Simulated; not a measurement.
# The AlN/GaN superlattice along [001]: levels across the interface, part 3 of 3

Wanted: how the levels line up in the AlN/GaN superlattice along [001].

DFT, LDA, plane-wave PAW, scalar-relativistic; PAW set soft_1.

So far: Starting point; Relaxation; Layer-resolved bands, DOS and potential.

## Step 3: Layer-resolved bands, DOS and potential (continued)

Regions along c: AlN middle from 2.2 to 5.3 Å, GaN middle from 10.9 to 14.2 Å.

States with weight above 0.08 nearest the zero at M of the zone, within the window kept, -6.6 to 6.4 eV (levels that the program groups as degenerate share a row):

| E (eV) | weight, total | weight, AlN middle | weight, GaN middle |
| --- | --- | --- | --- |
| -3.27 | 1.00 | 0.04 | 0.23 |
| -3.22 | 2.00 | 0.19 | 0.10 |
| -3.19 | 1.00 | 0.01 | 0.01 |
| -3.18 | 1.00 | 0.38 | 0.35 |
| -3.10 | 1.00 | 0.30 | 0.06 |
| -2.63 | 1.00 | 0.39 | 0.11 |
| -2.62 | 2.00 | 0.62 | 0.14 |
| -2.57 | 1.00 | 0.23 | 0.05 |
| 2.85 | 1.00 | 0.22 | 0.06 |
| 2.92 | 1.00 | 0.35 | 0.13 |

States with weight above 0.08 nearest the zero at Γ of the zone, within the window kept, -6.6 to 6.4 eV (levels that the program groups as degenerate share a row):

```
E (eV)  weight, total  weight, AlN middle  weight, GaN middle
 -2.30           2.00                0.71                0.19
 -2.26           2.00                0.21                0.41
 -1.65           1.00                0.39                0.15
 -1.61           1.00                0.06                0.14
 -1.60           2.00                0.39                0.18
 -1.51           2.00                0.47                0.44
 -0.88           2.00                0.81                0.20
 -0.57           2.00                0.06                0.24
 -0.28           1.00                0.09                0.29
  0.00           2.00                0.03                0.79
```

States with weight above 0.08 nearest the zero at X of the zone, within the window kept, -6.6 to 6.4 eV (levels that the program groups as degenerate share a row):

```
E (eV)  weight, total  weight, AlN middle  weight, GaN middle
 -1.26           1.00                0.26                0.00
 -1.25           1.00                0.96                0.00
 -1.24           1.00                0.23                0.00
 -1.17           1.00                0.03                0.00
 -1.09           1.00                0.17                0.17
 -1.08           1.00                0.19                0.20
 -0.85           1.00                0.00                0.02
 -0.77           1.00                0.00                0.18
 -0.76           1.00                0.00                0.97
 -0.75           1.00                0.00                0.18
```

The largest force component on a free atom is 0.000 eV/Å, so the atoms are at rest for these settings too.

## Step 4: An end member: AlN

System of this step: AlN. It takes space group F-43m (No. 216, cubic). The conventional cell has a = 4.368 Å, b = 4.368 Å, c = 4.368 Å, α = 90.00°, β = 90.00°, γ = 90.00°. Nearest to Al lie 4 N at 1.89 Å. Nearest to N lie 4 Al at 1.89 Å. Farther neighbours and most contacts between anions are not listed.

The pure end member fixes one end of the scale.

Contents of input.yaml:

```yaml
crystal:
  lattice:
    - [3.0886333121, 0.0, 0.0]
    - [0.0, 3.0886333121, 0.0]
    - [0.0, 0.0, 4.3679871192]
  atoms:
    - { symbol: Al, position: [0.0, 0.0, 0.0] }
    - { symbol: "N", position: [0.5, 0.0, 0.25] }
    - { symbol: Al, position: [0.5, 0.5, 0.5] }
    - { symbol: "N", position: [0.0, 0.5, 0.75] }
kpoints:
  mp_grid: { grid: [10, 10, 8] }
scf:
  occupations: { method: fermi_dirac, width: 0.02 }
  n_extra_bands: 8
hamiltonian:
  xc: lda
  pseudopotentials: { kind: paw, paw: { folder: soft_1 }, xc_functional: pbe }
output:
  forces: true
  stress: true
  write_potential: true
  volumetric_format: []
  dos:
    projected: true
    de: 0.05
    e_range: [-30, 12]
    nscf_kmesh: { grid: [14, 14, 10] }
```

The run is started by

```bash
$ dft run input.yaml --threads 4 --pin off --max-ram 11264MiB --backend cpu --events-out ev --progress --plain --runs-dir out
```

Numbers of over 12 decimals in the logs are rounded to 6 here.

What it wrote:

```text
[...]
Crystal: 4 atoms, lattice volume = 41.669 Å³
Basis set: ecut = 420 eV, 823 PW (Γ)
Bands: 16, of which v1, the nominal top of the filled ones, is band 8 counted from 1 (7 counted from 0)
Symmetry: 16 space group operations
[...]
k-points: 105 of 800 (time reversal used)
[...]
SCF iter   1: F=—  HF=-1782.565951 eV  |F-HF|=—  |Δ(HF+E_count)|=         —  Δρ=1.34e-1  dr2=9.11e0  ethr=3.10e-3  ⟨swp⟩=5.4  Hψ=9292  notcnv=0
[...]
SCF iter   6: F=-1779.614043 eV  HF=-1779.614043 eV  |F-HF|=1.46e-9  |Δ(HF+E_count)|=   1.53e-7  Δρ=2.09e-6  dr2=1.60e-9  ethr=6.25e-10  ⟨swp⟩=12.4  Hψ=10751  notcnv=0
SCF 1 converged in 6 iterations: F = -1779.614043 eV  dr2 = 1.60e-9
[...]
SCF converged after 6 iterations
Free energy (F): -1779.614043 eV
[...]
Internal energy: -1779.614043 eV  (E = F + TS)
E sigma→0 (E₀):  -1779.614043 eV
Fermi energy:    8.302106 eV
[...]
--- Stress (GPa, compression-positive) ---
       -3.622756       0.000000       0.000000
        0.000000      -3.622756       0.000000
        0.000000       0.000000      -3.623276
  P = ⅓ Tr σ = -3.6229 GPa (-36.229 kbar)
--- Band table (eV; the first three rows and the last of 105) ---
  k-point 0: bands = [... 4 lower, 4.8843, 6.6685, 6.6685, 6.6685, 9.9098, 10.8959, 15.0860, 19.0232, ... 4 higher]
  k-point 1: bands = [... 4 lower, 4.9404, 6.3238, 6.5845, 6.5845, 10.1414, 11.2703, 15.1952, 18.7617, ... 4 higher]
  k-point 2: bands = [... 4 lower, 5.1039, 5.5494, 6.3547, 6.3547, 10.7979, 12.0681, 15.5197, 18.1218, ... 4 higher]
  k-point 104: bands = [... 4 lower, 3.2003, 3.2003, 3.9524, 3.9524, 12.6304, 12.6304, 17.9064, 17.9064, ... 4 higher]
```

It took 2.6 s on 4 threads of Intel Xeon Platinum 8375C at 2.90GHz (Ice Lake), shared host; peak memory 0.4 GiB.

This step gave:

```
free energy                                    : -1779.6140 eV
Fermi energy                                   : 8.302 eV
symmetry operations                            : 16
pressure                                       : -3.623 GPa
gap on the k-mesh                              : 3.241 eV
share of occupied states in no projected shell : 0.0065 of the occupied states in the window
```

This run's widths, added to any smearing of the DOS itself: Gaussian 0.2 eV, Lorentzian 0.05 eV. Intensity against binding energy, zero at the valence-band maximum; values in % of the maximum within 13 eV:

```csv
binding energy (eV),21.2 eV,100 eV,1486.7 eV,9251.7 eV
-1.0,0.440,0.453,0.0561,0.0364
-0.5,0.938,0.951,0.102,0.0559
0.0,18.2,17.9,1.39,0.367
0.5,91.3,90.8,7.69,2.51
1.0,88.1,89.3,9.03,4.33
1.5,79.5,82.0,9.74,5.94
2.0,58.1,61.7,9.50,7.64
2.5,40.0,43.6,8.53,8.18
3.0,33.0,37.0,8.51,8.71
3.5,23.0,27.1,7.25,7.40
4.0,22.2,27.6,9.61,11.0
4.5,74.6,86.8,27.6,34.1
5.0,25.4,29.8,9.32,11.5
5.5,11.9,13.9,4.44,5.69
6.0,0.846,0.995,0.319,0.398
6.5,0.262,0.323,0.108,0.123
7.0,0.166,0.216,0.0790,0.0876
7.5,0.119,0.169,0.0697,0.0755
8.0,0.0915,0.145,0.0692,0.0736
8.5,0.0731,0.135,0.0751,0.0790
9.0,0.0601,0.137,0.0881,0.0919
9.5,0.0505,0.151,0.111,0.116
10.0,0.0431,0.186,0.153,0.158
10.5,0.0373,0.261,0.236,0.242
11.0,0.0327,0.449,0.433,0.442
11.5,-,1.19,1.19,1.21
12.0,-,55.9,56.6,56.3
12.5,-,82.2,84.8,87.2
13.0,-,41.4,43.4,46.0
13.5,-,23.4,25.1,27.4
14.0,-,14.5,16.1,18.4
14.5,-,7.52,9.10,11.1
15.0,-,0.434,0.488,0.571
15.5,-,0.178,0.181,0.199
16.0,-,0.117,0.114,0.123
```

Maxima picked by a test of local sharpness, so broad peaks and shoulders can be missing; peaks within 0.45 eV of a curve's cut are left out. Valence peaks, by row:

```
photon energy (eV)  binding energy (eV)  height (% of the maximum within 13 eV)  main shell  its share (%)
              21.2                4.512                                   76.22        N 2p          98.34
              21.2               0.6616                                     100        N 2p          99.74
               100                12.16                                   98.39        N 2s          93.01
               100                4.512                                   88.63        N 2p          82.29
               100               0.6616                                     100        N 2p          97.05
              1487                12.16                                     100        N 2s           95.6
              1487                4.512                                   28.09       Al 3s          52.73
              9252                12.16                                     100        N 2s          95.71
              9252                4.512                                   34.85       Al 3s          77.28
              9252                2.912                                   8.766       Al 3s          64.34
```

From the valence-band maximum. Planar mean, electrostatic potential against z:

z (Å), planar mean, electrostatic potential (eV) and a bar from the least value:
```
     0.00      -0.70 ##############################
     0.15      -0.98 ############################
     0.29      -1.54 ########################
     0.44      -2.34 #################
     0.58      -3.30 ##########
     0.73      -4.03 ####
     0.87      -4.40 ##
     1.02      -4.61 
     1.16      -4.61 
     1.31      -4.40 ##
     1.46      -4.03 ####
     1.60      -3.30 ##########
     1.75      -2.34 #################
     1.89      -1.54 ########################
     2.04      -0.98 ############################
     2.18      -0.70 ##############################
     2.33      -0.98 ############################
     2.48      -1.54 ########################
     2.62      -2.34 #################
     2.77      -3.30 ##########
     2.91      -4.03 ####
     3.06      -4.40 ##
     3.20      -4.61 
     3.35      -4.61 
     3.49      -4.40 ##
     3.64      -4.03 ####
     3.79      -3.30 ##########
     3.93      -2.34 #################
     4.08      -1.54 ########################
     4.22      -0.98 ############################
```

Recipe: projected DOS times atomic cross section and asymmetry factor (unpolarised light, 54.7° from the beam), occupied states only, Fermi edge at 300 K, a Lorentzian width of 0.05 eV growing by 0 eV per eV of binding energy, and a resolution of 0.2 eV. Curves are cut 10 eV under the photon energy, above any shell that the free atom's threshold puts out of reach, or at the lower edge of the window: 11.2 eV at 21.2 eV, 16.3 eV at 100 eV, 16.3 eV at 1486.7 eV and 16.3 eV at 9251.7 eV. Matrix elements of the solid and inelastic losses aren't modelled, nor non-dipole terms, which matter above 3 keV.

How the area divides among the shells (%):

```csv
shell,21.2 eV,100 eV,1486.7 eV,9251.7 eV
Al 3s,0.4,2.6,16.9,30.2
Al 3p,0.4,4.8,4.7,1.5
N 2s,0.0,27.1,67.6,66.6
N 2p,99.2,65.6,10.8,1.8
```

## Step 5: An end member: GaN

System of this step: GaN. It takes space group I-4m2 (No. 119, tetragonal). Conventional cell: a = 3.089 Å, b = 3.089 Å, c = 4.660 Å, α = 90.00°, β = 90.00°, γ = 90.00°. Ga has 4 N at 1.93 Å nearest. Nearest to N lie 4 Ga at 1.93 Å. Farther neighbours and most contacts between anions are not listed.

The pure end member fixes one end of the scale.

input.yaml, the sections that differ from step 4:

```yaml
crystal:
  lattice:
    - [3.0886333121, 0.0, 0.0]
    - [0.0, 3.0886333121, 0.0]
    - [0.0, 0.0, 4.6599167204]
  atoms:
    - { symbol: Ga, position: [0.0, 0.0, 0.0] }
    - { symbol: "N", position: [0.5, 0.0, 0.25] }
    - { symbol: Ga, position: [0.5, 0.5, 0.5] }
    - { symbol: "N", position: [0.0, 0.5, 0.75] }
# kpoints, scf, hamiltonian, output: as in step 4
```

What it wrote:

```text
[...]
Crystal: 4 atoms, lattice volume = 44.454 Å³
Basis set: ecut = 420 eV, 871 PW (Γ)
Bands: 26, of which v1, the nominal top of the filled ones, is band 18 counted from 1 (17 counted from 0)
Symmetry: 16 space group operations
[...]
k-points: 105 of 800 (time reversal used)
[...]
SCF iter   1: F=—  HF=-8165.385617 eV  |F-HF|=—  |Δ(HF+E_count)|=         —  Δρ=1.06e-1  dr2=4.36e0  ethr=3.10e-3  ⟨swp⟩=4.7  Hψ=10889  notcnv=0
[...]
SCF iter   7: F=-8164.118685 eV  HF=-8164.118685 eV  |F-HF|=8.82e-11  |Δ(HF+E_count)|=   1.52e-8  Δρ=9.64e-7  dr2=1.66e-10  ethr=1.85e-10  ⟨swp⟩=8.0  Hψ=15190  notcnv=0
SCF 1 converged in 7 iterations: F = -8164.118685 eV  dr2 = 1.66e-10
[...]
SCF converged after 7 iterations
Free energy (F): -8164.118685 eV
[...]
Internal energy: -8164.118685 eV  (E = F + TS)
E sigma→0 (E₀):  -8164.118685 eV
Fermi energy:    10.747369 eV
[...]
--- Stress (GPa, compression-positive) ---
        1.908065       0.000000      -0.000000
        0.000000       1.908065       0.000000
        0.000000       0.000000      -7.931559
  P = ⅓ Tr σ = -1.3718 GPa (-13.718 kbar)
--- Band table (eV; the first three rows and the last of 105) ---
  k-point 0: bands = [... 14 lower, 7.2411, 9.4856, 9.8365, 9.8365, 11.6334, 13.3237, 17.0586, 20.0007, ... 4 higher]
  k-point 1: bands = [... 14 lower, 7.3228, 9.0040, 9.7115, 9.7115, 12.1105, 13.4400, 17.0936, 19.8316, ... 4 higher]
  k-point 2: bands = [... 14 lower, 7.5618, 8.0744, 9.3734, 9.3734, 12.9924, 13.7589, 17.1701, 19.0303, ... 4 higher]
  k-point 104: bands = [... 14 lower, 5.8828, 5.8828, 5.9124, 5.9124, 15.6012, 15.6012, 18.0752, 18.0752, ... 4 higher]
```

Wall time 7.1 s (4 threads); peak memory 0.46 GiB; 27 s of CPU time.

This step gave:

* free energy: -8164.1187 eV
* Fermi energy: 10.75 eV
* pressure: -1.372 GPa
* gap on the k-mesh: 1.797 eV
* share of occupied states in no projected shell: 0.0011 of the occupied states in the window

The DOS has structure finer than the step of the table below, so its rows give means over 2 eV, whole bins alone (the curve runs from -17.7 to 10.3 eV). Peaks (eV: height): total -15.2: 12.6, -13.7: 41.4, -13.4: 49.1; N 2p -13.7: 0.868, -6.1: 2.00, -1.7: 2.24, 7.4: 1.12; Ga 4p -15.2: 1.58, 5.5: 0.701, 7.4: 0.987, 10.0: 2.52; Ga 3d -15.1: 6.70, -13.7: 40.4, -13.4: 48.8; Ga 4s -15.2: 0.514, -6.1: 1.12, 7.6: 1.35, 10.0: 0.491.

Table of DOS by E, zero at the valence-band maximum; means over each step; values in states/eV/cell:

```
E (eV)   total     N 2p    Ga 4p    Ga 3d    Ga 4s     N 2s
   -16    1.88  0.00301    0.268    0.790    0.136    0.685
   -14    8.45   0.0949   0.0432     8.23   0.0220   0.0563
   -12    1.67   0.0288    0.243    0.854   0.0807    0.459
   -10       0        0        0        0        0        0
    -8  0.0655   0.0342   0.0138   3.9e-4   0.0161   8.6e-4
    -6    1.48    0.803    0.167   0.0258    0.397   0.0798
    -4    1.44    0.941    0.300   0.0268    0.101   0.0690
    -2    2.52     1.99    0.386   0.0453   0.0563   0.0344
     0   0.496    0.443   0.0324   0.0116  0.00317  0.00261
     2  0.0210  0.00382  0.00199        0  0.00666  0.00813
     4   0.769    0.126    0.299  0.00203    0.100    0.197
     6    1.34    0.278    0.507  0.00393    0.233    0.197
     8    1.83    0.500    0.533  0.00382    0.592   0.0338
```

Maxima picked by a test of local sharpness, so broad peaks and shoulders can be missing; peaks within 0.45 eV of a curve's cut are left out. Valence peaks, by row:

```csv
photon energy (eV),binding energy (eV),height (% of the maximum within 13 eV),main shell,its share (%)
21.2,6.137,51.72,N 2p,97.7
21.2,1.687,100,N 2p,98.07
150,13.49,188,Ga 3d,99.63
1487,15.04,36.98,Ga 3d,81.92
1487,13.49,186.7,Ga 3d,99.26
1487,6.137,5.977,Ga 4s,57.88
5415,15.14,54.26,Ga 3d,50.94
5415,13.49,179.8,Ga 3d,96.69
5415,6.137,34.82,Ga 4s,86.22
8048,15.19,68.67,Ga 3d,37.02
8048,13.49,173.7,Ga 3d,94.25
8048,6.137,65.26,Ga 4s,90.43
```

From the valence-band maximum. The planar mean, electrostatic potential by z:

```csv
z (Å),"planar mean, electrostatic potential (eV)"
0.00,3.05
0.15,2.60
0.44,-0.126
0.58,-2.00
0.87,-4.39
1.02,-4.73
1.31,-4.73
1.46,-4.39
1.75,-2.00
1.89,-0.126
2.18,2.60
2.33,3.05
2.62,1.45
2.77,-0.126
3.06,-3.55
3.20,-4.39
3.49,-4.83
3.64,-4.73
3.93,-3.55
4.08,-2.00
4.37,1.45
4.51,2.60
```

Recipe: projected DOS times atomic cross section and asymmetry factor (unpolarised light, 54.7° from the beam), occupied states only, Fermi edge at 300 K, a Lorentzian width of 0.05 eV growing by 0.05 eV per eV of binding energy, and a resolution of 0.45 eV. Curves are cut 10 eV under the photon energy, above any shell that the free atom's threshold puts out of reach, or at the lower edge of the window: 10.7 eV at 21.2 eV, 17.7 eV at 150 eV, 17.7 eV at 1486.7 eV, 17.7 eV at 5414.7 eV and 17.7 eV at 8047.8 eV. Matrix elements of the solid and inelastic losses aren't modelled, nor non-dipole terms, which matter above 3 keV.

Share of each shell in the spectrum's area (%), by photon energy:

```csv
shell,21.2 eV,150 eV,1486.7 eV,5414.7 eV,8047.8 eV
Ga 4s,0.0,0.3,2.9,19.0,30.7
Ga 4p,2.4,0.2,1.9,5.5,6.5
Ga 3d,0.0,93.1,89.7,64.2,49.6
N 2s,0.0,2.7,4.9,10.9,12.8
N 2p,97.6,3.8,0.7,0.5,0.4
```

Cross sections used, in Mb an electron:

| shell | 21.2 eV | 150 eV | 1486.7 eV | 5414.7 eV | 8047.8 eV |
| --- | --- | --- | --- | --- | --- |
| Ga 4s | 0.0091 | 0.022 | 5.8e-4 | 4.1e-5 | 1.6e-5 |
| Ga 4p | 0.35 | 0.0076 | 2.1e-4 | 6.6e-6 | 1.9e-6 |
| Ga 3d | - | 0.57 | 0.0015 | 1.1e-5 | 2.2e-6 |
| N 2s | - | 0.12 | 5.8e-4 | 1.4e-5 | 4.1e-6 |
| N 2p | 3.1 | 0.053 | 2.8e-5 | 1.8e-7 | 3.6e-8 |

## Step 6: Results

**Reading.** No offset is given: the bulk runs kept a spacing along [001] that differs by 2.4 % from that of the relaxed layers, so they aren't the layers' strain state. A full set of core levels wasn't obtained in this session. At 21.2 eV the valence spectrum has its highest listed peaks within 10.8 eV at 1.5 eV (N 2p) and 5.3 eV (N 2p). The shell named is the one with most of the intensity, cross sections included, not always the one with most states there. In the main run, from 1486.7 eV towards hard X-rays the Ga 4s share grows by 34 points, as its cross section falls more slowly with photon energy than those of the shells it gains on. Semilocal functionals put filled localised shells such as Ga 3d too near the top of the filled states.

[Logs are printed without paths, hosts, clocks, repeated set-up lines and the standing remarks that a program may print on its own settings, such as how far it seeks lower states.]

[Hosts, paths, dates, database ids (printed as entryN), source tags and the programs' standing remarks are cut or masked in the printed files.]

[Maps of the electrostatic potential energy from the program leave out the sawtooth potential of an applied field or a dipole correction, so their vacuum need not be flat; work functions include it.]
